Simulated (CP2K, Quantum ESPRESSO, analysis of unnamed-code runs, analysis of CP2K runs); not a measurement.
# Cu_Li in LiF (Fm-3m): how far do the levels depend on the basis and the functional? (CP2K), part 2 of 2

We place the charge-transition levels of Cu_Li in LiF (Fm-3m) with atom-centred orbitals, then repeat the energies at other levels of method to see what holds. Model: a cell of 64 host atoms with 1 Li taken out and 1 Cu put in.

CP2K 2026.2; CP2K Gaussian and plane waves DFT, PBEsol, SR-DZVP basis, GTH potentials; charged supercells in a uniform background, point-charge correction with alignment at far sites; energies and band edges count from a defect-free reference that was run again at each level.

So far. Step 2 (Band edges): The gap at this level is 8.50 eV.

## 3. Relaxing each charge state (continued)

Level of this step: CP2K Gaussian and plane waves DFT, PBEsol, SR-DZVP basis, GTH potentials; relaxation of all atoms of a defect supercell at fixed charge in a uniform background (CP2K).

Relaxation path:

```
step  energy less that of the first step (eV)
   0                                   0.0000
   1                                  -1.0933
   2                                  -1.2081
   3                                  -1.2380
   4                                  -1.2763
   5                                  -1.2872
   6                                  -1.3000
   7                                  -1.2993
   8                                  -1.3065
   9                                  -1.3061
  10                                  -1.3098
  11                                  -1.3102
  12                                  -1.3114
  13                                  -1.2826
  14                                  -1.3137
  15                                  -1.3143
  16                                  -1.3144
  17                                  -1.3148
  18                                  -1.3149
  19                                  -1.3146
```

The atoms that moved most (Å, the mean shift of all atoms taken out):

```
atom      dx      dy      dz  length
 F62  -0.013   0.333  -0.017   0.333
 F61  -0.026   0.025   0.288   0.290
 F63   0.284  -0.009  -0.002   0.284
 F46  -0.028  -0.281  -0.013   0.283
 F53   0.056   0.028  -0.258   0.266
 F31  -0.245  -0.006  -0.011   0.245
 F29  -0.041   0.011   0.108   0.116
 F47   0.103  -0.041   0.019   0.113
```

Neighbours of Cu57 at the end:

```
atom  distance (Å)
 F61         2.283
 F63         2.285
 F46         2.289
 F62         2.334
 F31         2.340
 F53         2.343
Li42         2.837
Li59         2.839
Li44         2.846
Li60         2.866
Li58         2.866
Li27         2.874
Li12         2.881
Li34         2.883
Li51         2.886
```

Energies on the run's own zero. States near gap, by row:

```
spin  k  band  energy (eV)  filled by count
  up  0   161        4.126                1
  up  0   162        4.127                1
  up  0   163        4.597                1
  up  0   164        4.599                1
  up  0   165        6.129                1
  up  0   166        8.524                0
  up  0   167        9.328                0
  up  0   168        9.381                0
  up  0   169        9.412                0
down  0   160        4.226                1
down  0   161        4.229                1
down  0   162        4.231                1
down  0   163        4.674                1
down  0   164        4.677                1
down  0   165        6.585                0
down  0   166        8.608                0
down  0   167        9.633                0
down  0   168         9.68                0
```

The states that were run, at the zone centre alone, on 1 thread of Arm Neoverse V1, shared host:

```
charge  moment (μB)    outcome  structures computed  largest displacement of a host atom from its site (Å)  lowest empty less highest filled level (eV)
     0            0  converged                   11                                                   0.13                                         2.44
    −1            1  converged                   20                                                   0.27                                         0.46
    +1            1  converged                   14                                                   0.13                                         1.68
```

Against the host's sites the lattice moves most at charge −1 (0.27 Å); the smallest move among the states is 0.13 Å.

## 4. Corrections and levels

A charged cell interacts with its images and the background. The point-charge term, screened by the static dielectric constant, takes that out, and the potential far from the defect is aligned with the host's. Chemical potentials: Cu (fcc), F (F2 molecule) and Li (bcc), run alike.

By state, in eV; the first energy still holds the atoms taken out or put in:

```
charge  moment (μB)  energy over the host, electrons at the valence top  point-charge term  potential shift at far sites  its spread  correction
    −1            1                                           -1092.427              0.266                         0.119       0.039       0.147
     0            0                                           -1099.677              0.000                             -           -       0.000
    +1            1                                           -1103.903              0.266                         0.102       0.062       0.367
```

Potentials at atomic sites for charge −1, some of the atoms; distances and the model charge refer to the site on which the defect was built:

```
atom  distance from that site (Å)  potential less the host's (eV)  point-charge model (eV)
 F31                        2.298                           0.052                    0.169
Li19                        2.854                           0.131                    0.050
Li42                        2.876                           0.101                    0.047
  F8                        3.517                          -0.004                   -0.036
 F56                        3.548                          -0.009                   -0.039
 F30                        4.565                           0.080                   -0.067
 F38                        4.579                           0.079                   -0.068
 Li3                        4.973                          -0.009                   -0.098
Li36                        4.985                          -0.030                   -0.099
Li33                        5.761                          -0.027                   -0.109
 F39                        6.115                           0.012                   -0.130
```

Over the charge states the far sites scatter by a standard deviation of up to 0.06 eV about the model once its mean shift is taken off, which is the uncertainty of the alignment.

Limit set by the element alone; other compounds of these elements are not counted. Chemical potentials from the elements' reference states: F 0.00 eV, Li -5.92 eV, Cu 0.00 eV. Formation energy by charge state (F-rich; gap 8.50 eV):

```
charge  at valence top (eV)  at conduction bottom (eV)  correction included (eV)
    +1                -4.78                       3.72                      0.37
     0                -0.92                      -0.92                      0.00
    −1                 6.48                      -2.03                      0.15
```

Fermi level (eV), lowest formation energy (eV) and a bar from the least value:
```
     0.00      -4.78 
     0.77      -4.01 ######
     1.54      -3.23 ############
     2.32      -2.46 ##################
     3.09      -1.69 ########################
     3.86      -0.92 ##############################
     4.64      -0.92 ##############################
     5.41      -0.92 ##############################
     6.18      -0.92 ##############################
     6.96      -0.92 ##############################
     7.73      -1.25 ###########################
     8.50      -2.03 #####################
```

Limit set by the element alone; other compounds of these elements are not counted. Chemical potentials from the elements' reference states: Li 0.00 eV, F -5.92 eV, Cu 0.00 eV. Formation energies (Li-rich), with the Fermi level at the valence top and at the conduction bottom (gap 8.50 eV):

```
charge  at valence top (eV)  at conduction bottom (eV)  correction included (eV)
    +1                 1.14                       9.64                      0.37
     0                 5.00                       5.00                      0.00
    −1                12.40                       3.90                      0.15
```

(Fermi level (eV), lowest formation energy (eV)): (0.00, 1.14), (0.77, 1.92), (1.54, 2.69), (2.32, 3.46), (3.09, 4.23), (3.86, 5.00), (4.64, 5.00), (5.41, 5.00), (6.18, 5.00), (6.96, 5.00), (7.73, 4.67), (8.50, 3.90)

So at this level: (+1/0) at 3.86 eV (4.23 without the correction) and (0/−1) at 7.40 eV (7.25 without the correction), in a gap of 8.50 eV. At the zone centre alone a defect band is sampled at one point, which in cells of this size can move these levels by tenths of an eV or more.

## 5. CP2K, HSE06, UZH-DZVP, ADMM, Γ

PBEsol makes the gap too small and spreads bound carriers. HSE06 mixes in exact exchange, which the auxiliary density matrix method (ADMM) makes affordable here, with the basis and potentials made for hybrids (UZH-DZVP); a short PBE run supplies the starting orbitals and screens the integrals. The structures are kept, so only the electrons respond.

File defect.inp:

```
&GLOBAL
  PROJECT defect
  RUN_TYPE ENERGY
  PRINT_LEVEL LOW
&END GLOBAL
&FORCE_EVAL
  METHOD QS
  &DFT
    BASIS_SET_FILE_NAME BASIS_MOLOPT_UZH
    BASIS_SET_FILE_NAME BASIS_ADMM_UZH
    POTENTIAL_FILE_NAME POTENTIAL_UZH
    UKS T
    MULTIPLICITY 2
    CHARGE -1
    &AUXILIARY_DENSITY_MATRIX_METHOD
      ADMM_TYPE ADMM2
      EXCH_CORRECTION_FUNC PBEX
    &END AUXILIARY_DENSITY_MATRIX_METHOD
    WFN_RESTART_FILE_NAME start-RESTART.wfn
    &MGRID
      CUTOFF 500
      REL_CUTOFF 45
      NGRIDS 5
    &END MGRID
    &QS
      METHOD GPW
      MIN_PAIR_LIST_RADIUS -1
      EPS_DEFAULT 1.0E-10
    &END QS
    &SCF
      SCF_GUESS RESTART
      EPS_SCF 1.0E-6
      MAX_SCF 16
      &OT ON
        MINIMIZER DIIS
        PRECONDITIONER FULL_SINGLE_INVERSE
        ENERGY_GAP 0.001
      &END OT
      &OUTER_SCF ON
        EPS_SCF 1.0E-6
        MAX_SCF 12
      &END OUTER_SCF
    &END SCF
    &XC
      &XC_FUNCTIONAL
        &HYB_GGA_XC_HSE06
        &END HYB_GGA_XC_HSE06
      &END XC_FUNCTIONAL
      &HF
        FRACTION 0.25
        &SCREENING
          EPS_SCHWARZ 1.0E-6
          SCREEN_ON_INITIAL_P T
        &END SCREENING
        &MEMORY
          MAX_MEMORY 1265
        &END MEMORY
        &INTERACTION_POTENTIAL
          POTENTIAL_TYPE SHORTRANGE
          OMEGA 0.11
        &END INTERACTION_POTENTIAL
      &END HF
    &END XC
    &PRINT
      &MULLIKEN ON
        &EACH
          QS_SCF 0
          GEO_OPT 0
          CELL_OPT 0
          MD 0
        &END EACH
        ADD_LAST NUMERIC
      &END MULLIKEN
      &MO_CUBES ON
        NHOMO 8
        NLUMO 5
        WRITE_CUBE F
        &EACH
          QS_SCF 0
          GEO_OPT 0
          CELL_OPT 0
          MD 0
        &END EACH
        ADD_LAST NUMERIC
      &END MO_CUBES
      &E_DENSITY_CUBE ON
        STRIDE 2 2 2
        &EACH
          QS_SCF 0
          GEO_OPT 0
          CELL_OPT 0
          MD 0
        &END EACH
        ADD_LAST NUMERIC
      &END E_DENSITY_CUBE
      &V_HARTREE_CUBE ON
        STRIDE 2 2 2
        &EACH
          QS_SCF 0
          GEO_OPT 0
          CELL_OPT 0
          MD 0
        &END EACH
        ADD_LAST NUMERIC
      &END V_HARTREE_CUBE
    &END PRINT
  &END DFT
  &SUBSYS
    &CELL
      A 8.1668544000 0.0000000000 0.0000000000
      B 0.0000000000 8.1668544000 0.0000000000
      C 0.0000000000 0.0000000000 8.1668544000
      PERIODIC XYZ
    &END CELL
    &COORD
      Li  0.0007050000 -0.0015760000 -0.0000740000
      Li  0.0000180000 2.0519230000 2.0512820000
[... 28 atom lines left out ...]
      F   1.7730010000 4.0819520000 4.0822880000
[... 14 atom lines left out ...]
      F   4.0827850000 1.7701590000 4.0808070000
[... 6 atom lines left out ...]
      F   4.0830900000 4.0837840000 1.7725290000
[... 3 atom lines left out ...]
      Cu  4.1129350000 4.0591560000 4.1151280000
[... 4 atom lines left out ...]
      F   4.0825600000 6.3925660000 4.0794360000
      F   6.3956700000 4.0818960000 4.0225200000
      F   6.1272410000 6.1260420000 6.1260130000
    &END COORD
    &KIND Li
      BASIS_SET DZVP-MOLOPT-PBE0-GTH-q3
      POTENTIAL GTH-PBE0-q3
      BASIS_SET AUX_FIT admm-dz-q3
    &END KIND
    &KIND F
      BASIS_SET DZVP-MOLOPT-PBE0-GTH-q7
      POTENTIAL GTH-PBE0-q7
      BASIS_SET AUX_FIT admm-dz-q7
    &END KIND
    &KIND Cu
      BASIS_SET DZVP-MOLOPT-PBE0-GTH-q11
      POTENTIAL GTH-PBE0-q11
      BASIS_SET AUX_FIT admm-dz-q11
      MAGNETIZATION 1.0
    &END KIND
    &PRINT
      &ATOMIC_COORDINATES ON
      &END ATOMIC_COORDINATES
      &CELL ON
      &END CELL
    &END PRINT
  &END SUBSYS
  &PRINT
    &FORCES ON
    &END FORCES
  &END PRINT
&END FORCE_EVAL
```

File start.inp:

```
&GLOBAL
  PROJECT start
  RUN_TYPE ENERGY
  PRINT_LEVEL LOW
&END GLOBAL
&FORCE_EVAL
  METHOD QS
  &DFT
    BASIS_SET_FILE_NAME BASIS_MOLOPT_UZH
    BASIS_SET_FILE_NAME BASIS_ADMM_UZH
    POTENTIAL_FILE_NAME POTENTIAL_UZH
    UKS T
    MULTIPLICITY 2
    CHARGE -1
    &MGRID
      CUTOFF 500
      REL_CUTOFF 45
      NGRIDS 5
    &END MGRID
    &QS
      METHOD GPW
      EPS_DEFAULT 1.0E-10
    &END QS
    &SCF
      SCF_GUESS ATOMIC
      EPS_SCF 1.0E-4
      MAX_SCF 16
      &OT ON
        MINIMIZER DIIS
        PRECONDITIONER FULL_ALL
        ENERGY_GAP 0.001
      &END OT
      &OUTER_SCF ON
        EPS_SCF 1.0E-4
        MAX_SCF 12
      &END OUTER_SCF
    &END SCF
    &XC
      &XC_FUNCTIONAL PBE
      &END XC_FUNCTIONAL
    &END XC
    &PRINT
      &MULLIKEN ON
        &EACH
          QS_SCF 0
          GEO_OPT 0
          CELL_OPT 0
          MD 0
        &END EACH
        ADD_LAST NUMERIC
      &END MULLIKEN
      &MO_CUBES ON
        NHOMO 8
        NLUMO 5
        WRITE_CUBE F
        &EACH
          QS_SCF 0
          GEO_OPT 0
          CELL_OPT 0
          MD 0
        &END EACH
        ADD_LAST NUMERIC
      &END MO_CUBES
    &END PRINT
  &END DFT
  &SUBSYS
    &CELL
      A 8.1668544000 0.0000000000 0.0000000000
      B 0.0000000000 8.1668544000 0.0000000000
      C 0.0000000000 0.0000000000 8.1668544000
      PERIODIC XYZ
    &END CELL
    &COORD
      Li  0.0007050000 -0.0015760000 -0.0000740000
      Li  0.0000180000 2.0519230000 2.0512820000
[... 28 atom lines left out ...]
      F   1.7730010000 4.0819520000 4.0822880000
[... 14 atom lines left out ...]
      F   4.0827850000 1.7701590000 4.0808070000
[... 6 atom lines left out ...]
      F   4.0830900000 4.0837840000 1.7725290000
[... 3 atom lines left out ...]
      Cu  4.1129350000 4.0591560000 4.1151280000
[... 4 atom lines left out ...]
      F   4.0825600000 6.3925660000 4.0794360000
      F   6.3956700000 4.0818960000 4.0225200000
      F   6.1272410000 6.1260420000 6.1260130000
    &END COORD
    &KIND Li
      BASIS_SET DZVP-MOLOPT-PBE0-GTH-q3
      POTENTIAL GTH-PBE0-q3
    &END KIND
    &KIND F
      BASIS_SET DZVP-MOLOPT-PBE0-GTH-q7
      POTENTIAL GTH-PBE0-q7
    &END KIND
    &KIND Cu
      BASIS_SET DZVP-MOLOPT-PBE0-GTH-q11
      POTENTIAL GTH-PBE0-q11
      MAGNETIZATION 1.0
    &END KIND
    &PRINT
      &ATOMIC_COORDINATES ON
      &END ATOMIC_COORDINATES
      &CELL ON
      &END CELL
    &END PRINT
  &END SUBSYS
  &PRINT
    &FORCES ON
    &END FORCES
  &END PRINT
&END FORCE_EVAL
```

The run is started by

```console
> OMP_NUM_THREADS=1 cp2k.psmp -i start.inp -o start.out
> OMP_NUM_THREADS=1 cp2k.psmp -i defect.inp -o defect.out
```

Numbers of over 12 decimals in the logs are rounded to 6 here.

The program printed:

```text
CP2K| version string:                                       CP2K version 2026.2
 CP2K| Input file name                                                defect.inp

[...]
GLOBAL| Basis set file name                                    BASIS_MOLOPT_UZH
 GLOBAL| Potential file name                                       POTENTIAL_UZH
[...]
GLOBAL| Project name                                                     defect
 GLOBAL| Run type                                                         ENERGY
[...]
GLOBAL| Total number of message passing processes                             1
 GLOBAL| Number of threads for this process                                    1
[...]
CELL| Volume [angstrom^3]:                                           544.708859
 CELL| Vector a [angstrom]:       8.167     0.000     0.000   |a| =     8.166854
 CELL| Vector b [angstrom]:       0.000     8.167     0.000   |b| =     8.166854
 CELL| Vector c [angstrom]:       0.000     0.000     8.167   |c| =     8.166854
 CELL| Angle (b,c), alpha [degree]:                                    90.000000
 CELL| Angle (a,c), beta  [degree]:                                    90.000000
 CELL| Angle (a,b), gamma [degree]:                                    90.000000
 CELL| Numerically orthorhombic:                                             YES
 CELL| Periodicity                                                           XYZ

[...]
TOTAL NUMBERS AND MAXIMUM NUMBERS

  Total number of            - Atomic kinds:                                   3
                             - Atoms:                                         64
                             - Shell sets:                                    64
[...]
Mulliken Population Analysis

 #  Atom  Element  Kind  Atomic population (alpha,beta) Net charge  Spin moment
       1     Li       1         1.159995     1.138265     0.701740     0.021730
       2     Li       1         1.098600     1.104615     0.796784    -0.006015
       3     Li       1         1.098627     1.104729     0.796643    -0.006102
[...]
63     F        2         3.831561     3.856847    -0.688409    -0.025286
      64     F        2         3.881370     3.885342    -0.766712    -0.003972
 # Total charge and spin      165.000000   164.000000    -1.000000     1.000000

 !-----------------------------------------------------------------------------!

  Eigenvalues of the occupied subspace spin            1
 ---------------------------------------------
      -1.67307456     -1.67249556     -1.67248129     -1.67239555
      -1.67218516     -1.67212055     -1.67207864     -1.67198797
      -1.67192039     -1.67179327     -1.67176942     -1.67165841
[...]
0.22065659
 Fermi Energy [eV] :    6.004371

  Eigenvalues of the occupied subspace spin            2
 ---------------------------------------------
[...]
Fermi Energy [eV] :    3.364680

  Using OT eigensolver for additional unoccupied orbitals spin            1
  Lowest Eigenvalues of the unoccupied subspace spin            1
 -----------------------------------------------------
 OT| Eigensolver reached convergence in 89 iterations
       0.33821082      0.36644087      0.36857775      0.36990837
       0.39685905

  Using OT eigensolver for additional unoccupied orbitals spin            2
  Lowest Eigenvalues of the unoccupied subspace spin            2
 -----------------------------------------------------
 OT| Eigensolver reached convergence in 75 iterations
       0.27220162      0.34419471      0.38143198      0.38332793
       0.38425822

 HOMO - LUMO gap [eV] :    3.198813
 HOMO - LUMO gap [eV] :    4.042303

 ENERGY| Total FORCE_EVAL ( QS ) energy [hartree]          -1058.891462
[key lines of the parts left out:]
Total energy:                                             -1058.891462
```

By state, in eV; the first energy still holds the atoms taken out or put in:

```
charge  moment (μB)  energy over the host, electrons at the valence top  point-charge term  potential shift at far sites  its spread  correction
    −1            1                                           -1097.972              0.266                         0.110       0.043       0.155
     0            0                                           -1106.998              0.000                             -           -       0.000
    +1            1                                           -1112.985              0.266                         0.124       0.062       0.390
```

Against the first level the gap goes from 8.50 to 10.68 eV, and the level that moves most, (0/−1), from 7.40 to 9.18 eV; counted from the conduction bottom it moves by 0.39 eV, so it follows the conduction band more closely, by this count alone (no common zero is set between the two levels of method).

## 6. Side by side

Gap and levels in eV, each above its own valence top:

```
               level of method    gap  (+1/0)  (0/−1)           runs
      CP2K, PBEsol, SR-DZVP, Γ   8.50    3.86    7.40    relaxations
CP2K, HSE06, UZH-DZVP, ADMM, Γ  10.68    5.60    9.18  single points
```

## 7. What came out

```yaml
gap_of_the_host_cp2k_pbesol: 8.50 eV
gap_with_hse06: 10.68 eV
level_plus_1_over_0_cp2k_pbesol_sr_dzvp_gamma: 3.86 eV above the valence top
level_0_minus_1_cp2k_pbesol_sr_dzvp_gamma: 7.40 eV above the valence top
level_plus_1_over_0_cp2k_hse06_uzh_dzvp_admm_gamma: 5.60 eV above the valence top
level_0_minus_1_cp2k_hse06_uzh_dzvp_admm_gamma: 9.18 eV above the valence top
```

What this shows: At the level trusted most (CP2K, HSE06, UZH-DZVP, ADMM, Γ) the charge changes at 5.60 eV (+1/0) and 9.18 eV (0/−1) above the valence top, in a gap of 10.68 eV. HSE06, with its own basis and potentials, opens the gap by 2.18 eV, and the levels move by 1.74 to 1.79 eV against the valence top; a relaxation under the hybrid, not done here, would move them further. CP2K warns that the screened exchange reaches further than half the cell and that total energies may suffer; neither this nor the small auxiliary basis was tested against a larger cell or plane waves, so the hybrid's gap and levels are rough. Only the charges −1, 0 and +1 were placed; others may be stable too. Compounds of Cu with the host's elements are not counted; they lower the chemical potential of the dopant and raise these formation energies. With its standard share of exact exchange, a screened hybrid still makes the gap of so wide-gap an insulator too small, which bears on the distance of the levels from both edges. Keep in mind: sampling at the zone centre alone can move energies of charged and open-shell states by tenths of an eV or more in cells of this size; the images are only 8.2 Å apart; where a gas molecule sets a chemical potential or the host's formation energy, its binding is uncorrected.

[Logs are printed without paths, hosts, clocks, repeated set-up lines and the standing remarks that a program may print on its own settings, such as how far it seeks lower states.]

[Hosts, paths, dates, database ids (printed as entryN), source tags and the programs' standing remarks are cut or masked in the printed files.]

[For some hosts the program warned that the k-mesh of the response run may be too coarse for force constants and the static dielectric constant; such warnings are not shown here.]

[Charge tables in the logs are Mulliken or Hirshfeld populations, whose sizes and signs can differ; where basis functions stand at a vacancy, SIESTA counts their charge against the missing atom's valence.]

[In relaxation paths of CP2K, step 0 can be the structure after the first move, since the trajectory file begins there, and the last row can be the final structure solved once more.]

[This study's Quantum ESPRESSO runs used version 7.5.]
